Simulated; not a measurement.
**Cost against accuracy in the optics of CaSe**

How far do the settings move the optical read-outs of CaSe? The cell comes from an older database entry, whose edges can differ from later determinations, mostly by under a per cent.

Main program and level: unnamed code; DFT, PBE, plane-wave PAW, default files, scalar-relativistic, independent-particle optical response without local fields.

The database entry behind the starting cell differs from later determinations by our own check (0.1 to 0.3 % short, probably kX units), so it need not match the best structure at ambient conditions.

In doubt: masses and optical values from hybrid runs of this build are listed as unsure, which bears on optical spectra.

## Step 1: The starting structure

The structure is cubic, space group Fm-3m (No. 225). Conventional cell: a = 5.912 Å, b = 5.912 Å, c = 5.912 Å, α = 90.00°, β = 90.00°, γ = 90.00°. Se has 6 Ca at 2.96 Å nearest. Nearest to Ca lie 6 Se at 2.96 Å. Farther neighbours and most contacts between anions are not listed.

## Step 2: Spectrum

With the density converged, the vertical transitions are summed over the zone.

File input.yaml:

```yaml
crystal:
  lattice:
    - [0.0, 2.956, 2.956]
    - [2.956, 0.0, 2.956]
    - [2.956, 2.956, 0.0]
  atoms:
    - { symbol: Se, position: [0.5, 0.5, 0.5] }
    - { symbol: Ca, position: [0.0, 0.0, 0.0] }
kpoints:
  mp_grid: { grid: [7, 7, 7] }
scf:
  occupations: { method: fixed }
hamiltonian:
  xc: pbe
  pseudopotentials: { kind: paw }
output:
  optics:
    e_range: [0, 20]
    de: 0.05
    sigma: 0.15
    nscf_kmesh: { grid: [8, 8, 8] }
    bands: { spectra_wanted_up_to: 20 }
```

Launch:

```bash
$ dft run input.yaml --threads 4 --pin off --max-ram 8192MiB --backend cpu --events-out ev --progress --plain --runs-dir out
```

Numbers of over 12 decimals in the logs are rounded to 6 here.

Log:

```text
[...]
Crystal: 2 atoms, lattice volume = 51.659 Å³
Basis set: ecut = 420 eV, 965 PW (Γ)
Bands: 17, of which v1, the nominal top of the filled ones, is band 13 counted from 1 (12 counted from 0)
[...]
Space group: Fm-3m (ITA 225), of the structure as read, at distance tolerance 3.7e-5 Å
k-points: 20 of 343
[...]
preconditioner: auto → none  [insulator: Δε(μ)=2.082 eV  Ē_g=8.905 eV  n_scr=14 (ndim 8)  ℏωp=14.6 eV  f_vac=0.000  ε∞_Penn≈3.7]
[...]
SCF 1 converged in 9 iterations: F = -7289.998495 eV  dr2 = 9.12e-13
[...]
SCF converged after 9 iterations
Free energy (F): -7289.998495 eV
[...]
Fermi energy:    7.096024 eV
[...]
(head of the table of spectra)
# eps_inf(xx yy zz) = 6.143392 6.143392 6.143392
# eps_inf_bands = all
# eps_inf_summed_bands(xx yy zz) = 6.121292 6.121292 6.121292
# eps_inf_completed(xx yy zz) = 6.143392 6.143392 6.143392
# k_sum = mesh_cells
# eps2_relative_error = 0.0013
# eps_inf_relative_error = 0.0038
# f_sum_n_eff(xx yy zz) = 13.542141 13.542141 13.542141 of n_electrons = 26.000000
# f_sum_n_eff_momentum_only(xx yy zz) = 12.430077 12.430077 12.430077
# n_bands = 40
# n_bands_set_by = photon_energy
# valid_up_to_ev = 27.416631
# evaluated_top_ev = 79.900000
# all_electron_strengths = true
# band_completion = completed
# lanczos_steps = 5
# wanted_up_to_ev = 20.000000
# change_inside_cells = 0.0001 (estimated)
```

Run time: 2.4 s. Hardware: 4 threads of AMD EPYC 9R45 (Zen 5), shared host; peak memory 0.73 GiB; 8.4 s of CPU time.

This step gave:

- electronic dielectric constant ε∞, mean over x, y and z (by symmetry where fewer were run): 6.143
- absorption onset, first axis (α over 10⁴ cm⁻¹, or the direct gap if that lies higher): 2.964 eV
- main peak of Im epsilon, first axis: 5.658 eV
- centre of weight of the strongest loss peak in the window: 15.46 eV
- photocurrent from vertical transitions in a film 500 nm thick on a perfect mirror (two passes), AM1.5G, no front reflection, all carriers collected: 2.063 mA/cm²
- least direct gap on the mesh: 2.964 eV
- bands summed: 40
- spectra valid up to: 27.42 eV
- program's estimate of the k-sum error in Im epsilon: 0.13 %
- electrons in the f-sum: 13.54

The Im ε, any direction by photon energy; read off at these points:

```
photon energy (eV)  Im ε, any direction
              2.50                    0
              3.00                 1.21
              3.50                 5.02
              4.00                 7.28
              4.50                 7.85
              5.00                 8.09
              5.50                 8.71
              5.65                 9.25
              6.00                 8.15
              6.50                 7.50
              7.00                 7.45
              7.50                 5.76
              8.00                 3.29
              8.50                 3.27
              9.00                 1.49
              9.50                 1.58
             10.00                 1.69
             10.50                 2.08
             11.00                 2.10
             11.50                 2.51
             12.00                 1.04
             12.50                0.800
             13.00                0.740
             13.50                0.672
             14.00                0.742
             14.50                0.556
             15.00                0.492
             15.50                0.518
             16.00                0.370
             16.50                0.480
             17.00                0.536
             17.50                0.252
             18.00                0.300
             18.50                0.221
             19.00                0.156
             19.50                0.129
             20.00                0.113
```

## Step 3: Base functional on a coarse mesh, 7×7×7

To tell the functional's effect from that of the sum over k, the base functional is repeated as a sum at the points of a coarse mesh.

input.yaml, the sections that differ from step 2:

```yaml
kpoints:
  mp_grid: { grid: [5, 5, 5] }
scf:
  occupations: { method: fixed }
  n_extra_bands: 12
output:
  optics:
    e_range: [0, 12]
    de: 0.05
    sigma: 0.2
    nscf_kmesh: { grid: [7, 7, 7] }
    kdotp_interpolation: "off"
    bands: scf
# crystal, hamiltonian: as in step 2
```

Log:

```text
[...]
Crystal: 2 atoms, lattice volume = 51.659 Å³
Basis set: ecut = 420 eV, 965 PW (Γ)
Bands: 25, of which v1, the nominal top of the filled ones, is band 13 counted from 1 (12 counted from 0)
[...]
k-points: 10 of 125
[...]
SCF 1 converged in 10 iterations: F = -7289.995060 eV  dr2 = 3.06e-14
[...]
SCF converged after 10 iterations
Free energy (F): -7289.995060 eV
[...]
Fermi energy:    7.099122 eV
[...]
(head of the table of spectra)
# eps_inf(xx yy zz) = 6.142520 6.142520 6.142520
# eps_inf_bands = summed_by_request
# eps_inf_summed_bands(xx yy zz) = 6.142520 6.142520 6.142520
# k_sum = mesh_points (output.optics.kdotp_interpolation: off)
# eps_inf_relative_error = 0.0172
# f_sum_n_eff(xx yy zz) = 12.462213 12.462213 12.462213 of n_electrons = 26.000000
# f_sum_n_eff_momentum_only(xx yy zz) = 11.745993 11.745993 11.745993
# n_bands = 25
# valid_up_to_ev = 13.218465
# evaluated_top_ev = 63.450000
# all_electron_strengths = true
```

It took 0.68 s on 4 threads; peak memory 0.38 GiB.

Numbers from this step:

- least direct gap on the mesh: 2.998 eV
- bands summed: 25
- spectra valid up to: 13.22 eV
- electrons in the f-sum: 12.46

The sum runs over mesh points 0.26 Å⁻¹ apart with no interpolation, so peaks are partly noise of the mesh and static values carry its error.

The runs together. The Im ε by photon energy; read off at these points:

```
photon energy (eV)  base run  base functional on a coarse mesh, 7×7×7
               2.0         0                                        0
               3.0      1.21                                     2.50
               4.0      7.28                                     7.13
               5.0      8.09                                     6.29
               5.4      8.42                                     14.0
               5.6      9.13                                     7.78
               6.0      8.15                                     8.16
               6.6      7.28                                     9.58
               7.0      7.45                                     6.98
               8.0      3.29                                     5.74
               9.0      1.49                                     1.74
              10.0      1.69                                     1.49
              11.0      2.10                                     1.80
              11.4      2.49                                     2.21
              12.0      1.04                                     1.48
              13.0     0.740                                        -
              14.0     0.742                                        -
              15.0     0.492                                        -
              16.0     0.370                                        -
              17.0     0.536                                        -
              18.0     0.300                                        -
              19.0     0.156                                        -
              20.0     0.113                                        -
```

ε∞ stays at 6.14 and the least direct gap goes from 2.96 to 3.00 eV, in 28 % of the base run's time. The lines are 0.2 eV wide here and 0.15 eV there, which moves peaks by itself. This run lacks the estimate for the higher bands; the summed bands alone gave 6.12 in the other.

## Step 4: Hybrid HSE06

A hybrid functional mixes in exact exchange, which opens the gap towards quasiparticle values at a higher cost.

This step: DFT, HSE06, plane-wave PAW, default files, scalar-relativistic, independent-particle optical response without local fields.

input.yaml: that of step 3 with these lines changed.

```diff
@@ -14,3 +14,3 @@
 hamiltonian:
-  xc: pbe
+  xc: hse06
   pseudopotentials: { kind: paw }
@@ -22,3 +22,2 @@
     nscf_kmesh: { grid: [7, 7, 7] }
-    kdotp_interpolation: "off"
     bands: scf
```

Log:

```text
[...]
Crystal: 2 atoms, lattice volume = 51.659 Å³
Basis set: ecut = 420 eV, 965 PW (Γ)
Bands: 25, of which v1, the nominal top of the filled ones, is band 13 counted from 1 (12 counted from 0)
[...]
k-points: 10 of 125
[...]
SCF 3 converged in 7 iterations: F = -7292.540327 eV  dr2 = 8.83e-13
[...]
SCF 4 converged in 3 iterations: F = -7292.540327 eV  dr2 = 2.87e-12
[...]
Free energy (F): -7292.540327 eV
[...]
Fermi energy:    6.536227 eV
[...]
(head of the table of spectra)
# eps_inf(xx yy zz) = 4.898678 4.898678 4.898678
# eps_inf_bands = summed_by_request
# eps_inf_summed_bands(xx yy zz) = 4.898678 4.898678 4.898678
# k_sum = mesh_points (a hybrid's exchange is known at the k-points alone)
# f_sum_n_eff(xx yy zz) = 13.924429 13.924429 13.924429 of n_electrons = 26.000000
# f_sum_n_eff_momentum_only(xx yy zz) = 10.440117 10.440117 10.440117
# n_bands = 25
# valid_up_to_ev = 10.168377
# loss_band_truncation_warned_of = loss_summed_bands_xx loss_summed_bands_yy loss_summed_bands_zz
# evaluated_top_ev = 68.500000
# all_electron_strengths = true
```

Elapsed: 1.9 min, on 4 threads; peak memory 1.2 GiB.

Numbers from this step:

```
electronic dielectric constant ε∞, mean over x, y and z (by symmetry where fewer were run) : 4.899
least direct gap on the mesh                                                               : 4.053 eV
spectra valid up to                                                                        : 10.17 eV
electrons in the f-sum                                                                     : 13.92
```

The sum runs over mesh points 0.26 Å⁻¹ apart with no interpolation, so peaks are partly noise of the mesh and static values carry its error.

The runs together. Table of Im ε by photon energy; read off at these points:

```
photon energy (eV)  yardstick  hybrid HSE06
             2.250          0             0
             2.500    0.00429             0
             2.750      0.458             0
             3.000       2.50             0
             3.250       3.04             0
             3.500       5.42        7.9e-4
             3.750       7.11         0.167
             3.900       7.65         0.944
             4.000       7.13          1.69
             4.250       5.82          2.39
             4.500       6.78          2.74
             4.750       9.17          5.73
             5.000       6.29          6.88
             5.250       10.8          4.35
             5.400       14.0          4.22
             5.500       11.4          5.35
             5.750       6.15          6.79
             6.000       8.16          7.79
             6.250       6.08          4.96
             6.500       9.21          10.8
             6.550       9.58          11.7
             6.600       9.58          11.9
             6.750       7.86          9.40
             7.000       6.98          6.07
             7.250       7.07          5.75
             7.500       4.94          5.59
             7.750       4.13          6.66
             8.000       5.74          10.5
             8.250       2.09          5.26
             8.500       2.66          4.95
             8.750       2.48          5.44
             9.000       1.74          5.48
             9.250       1.94          4.81
             9.500       1.22          2.76
             9.750       1.15          2.30
            10.000       1.49          2.73
            10.250       1.82             -
            10.500       2.61             -
            10.750       2.50             -
            11.000       1.80             -
            11.250       2.29             -
            11.500       2.07             -
            11.750       1.72             -
            12.000       1.48             -
```

Against “base functional on a coarse mesh, 7×7×7”: ε∞ goes from 6.14 to 4.90 and the least direct gap goes from 3.00 to 4.05 eV, at 168 times that run's time.

## Step 5: Functional LDA

Another local or semilocal functional on the same cell shows how much of the result is the choice of functional.

This step: DFT, LDA, plane-wave PAW, default files, scalar-relativistic, independent-particle optical response without local fields.

File input.yaml:

```yaml
crystal:
  lattice:
    - [0.0, 2.956, 2.956]
    - [2.956, 0.0, 2.956]
    - [2.956, 2.956, 0.0]
  atoms:
    - { symbol: Se, position: [0.5, 0.5, 0.5] }
    - { symbol: Ca, position: [0.0, 0.0, 0.0] }
kpoints:
  mp_grid: { grid: [7, 7, 7] }
scf:
  occupations: { method: fixed }
hamiltonian:
  xc: lda
  pseudopotentials: { kind: paw }
output:
  optics:
    e_range: [0, 20]
    de: 0.05
    sigma: 0.15
    nscf_kmesh: { grid: [8, 8, 8] }
    bands: { spectra_wanted_up_to: 20 }
```

Log:

```text
[...]
Crystal: 2 atoms, lattice volume = 51.659 Å³
Basis set: ecut = 420 eV, 965 PW (Γ)
Bands: 17, of which v1, the nominal top of the filled ones, is band 13 counted from 1 (12 counted from 0)
[...]
k-points: 20 of 343
[...]
SCF 1 converged in 8 iterations: F = -7160.059720 eV  dr2 = 1.53e-12
[...]
SCF converged after 8 iterations
Free energy (F): -7160.059720 eV
[...]
Fermi energy:    6.827597 eV
[...]
(head of the table of spectra)
# eps_inf(xx yy zz) = 6.452658 6.452658 6.452658
# eps_inf_bands = all
# eps_inf_summed_bands(xx yy zz) = 6.430316 6.430316 6.430316
# eps_inf_completed(xx yy zz) = 6.452658 6.452658 6.452658
# k_sum = mesh_cells
# eps2_relative_error = 0.0013
# eps_inf_relative_error = 0.0038
# f_sum_n_eff(xx yy zz) = 13.514904 13.514904 13.514904 of n_electrons = 26.000000
# f_sum_n_eff_momentum_only(xx yy zz) = 12.457880 12.457880 12.457880
# n_bands = 40
# n_bands_set_by = photon_energy
# valid_up_to_ev = 27.305363
# evaluated_top_ev = 79.950000
# all_electron_strengths = true
# band_completion = completed
# lanczos_steps = 5
# wanted_up_to_ev = 20.000000
# change_inside_cells = 0.0001 (estimated)
```

It took 2.4 s on 4 threads; peak memory 0.72 GiB; 8.2 s of CPU time.

Numbers from this step:

| Quantity | Value |
| --- | --- |
| electronic dielectric constant ε∞, mean over x, y and z (by symmetry where fewer were run) | 6.453 |
| absorption onset, first axis (α over 10⁴ cm⁻¹, or the direct gap if that lies higher) | 2.819 eV |
| main peak of Im epsilon, first axis | 5.539 eV |
| centre of weight of the strongest loss peak in the window | 15.25 eV |
| photocurrent from vertical transitions in a film 500 nm thick on a perfect mirror (two passes), AM1.5G, no front reflection, all carriers collected | 2.959 mA/cm² |
| least direct gap on the mesh | 2.819 eV |
| bands summed | 40 |
| spectra valid up to | 27.31 eV |
| electrons in the f-sum | 13.51 |

The runs together. The Im ε by photon energy; read off at these points:

```
photon energy (eV)  base run  functional LDA
              2.00         0               0
              2.50         0         0.00139
              3.00      1.21            2.74
              3.50      5.02            6.71
              4.00      7.28            7.60
              4.50      7.85             8.2
              5.00      8.09            8.34
              5.50      8.71            9.40
              5.65      9.25            9.03
              6.00      8.15            8.60
              6.50      7.50            7.30
              7.00      7.45            7.49
              7.50      5.76            5.34
              8.00      3.29            3.31
              8.50      3.27            2.88
              9.00      1.49            1.23
              9.50      1.58            1.57
             10.00      1.69            1.72
             10.50      2.08            2.11
             11.00      2.10            2.16
             11.50      2.51            2.21
             12.00      1.04           0.926
             12.50     0.800           0.759
             13.00     0.740           0.670
             13.50     0.672           0.659
             14.00     0.742           0.744
             14.50     0.556           0.552
             15.00     0.492           0.510
             15.50     0.518           0.475
             16.00     0.370           0.376
             16.50     0.480           0.495
             17.00     0.536           0.530
             17.50     0.252           0.260
             18.00     0.300           0.305
             18.50     0.221           0.220
             19.00     0.156           0.152
             19.50     0.129           0.131
             20.00     0.113           0.114
```

ε∞ goes from 6.14 to 6.45, the least direct gap goes from 2.96 to 2.82 eV, the onset goes from 2.96 to 2.82 eV and the main peak goes from 5.66 to 5.54 eV, at about the same cost.

(Part 1 of 2 ends here.)

[Logs are printed without paths, hosts, clocks, repeated set-up lines and the standing remarks that a program may print on its own settings, such as how far it seeks lower states.]

[Hosts, paths, dates, database ids (printed as entryN), source tags and the programs' standing remarks are cut or masked in the printed files.]
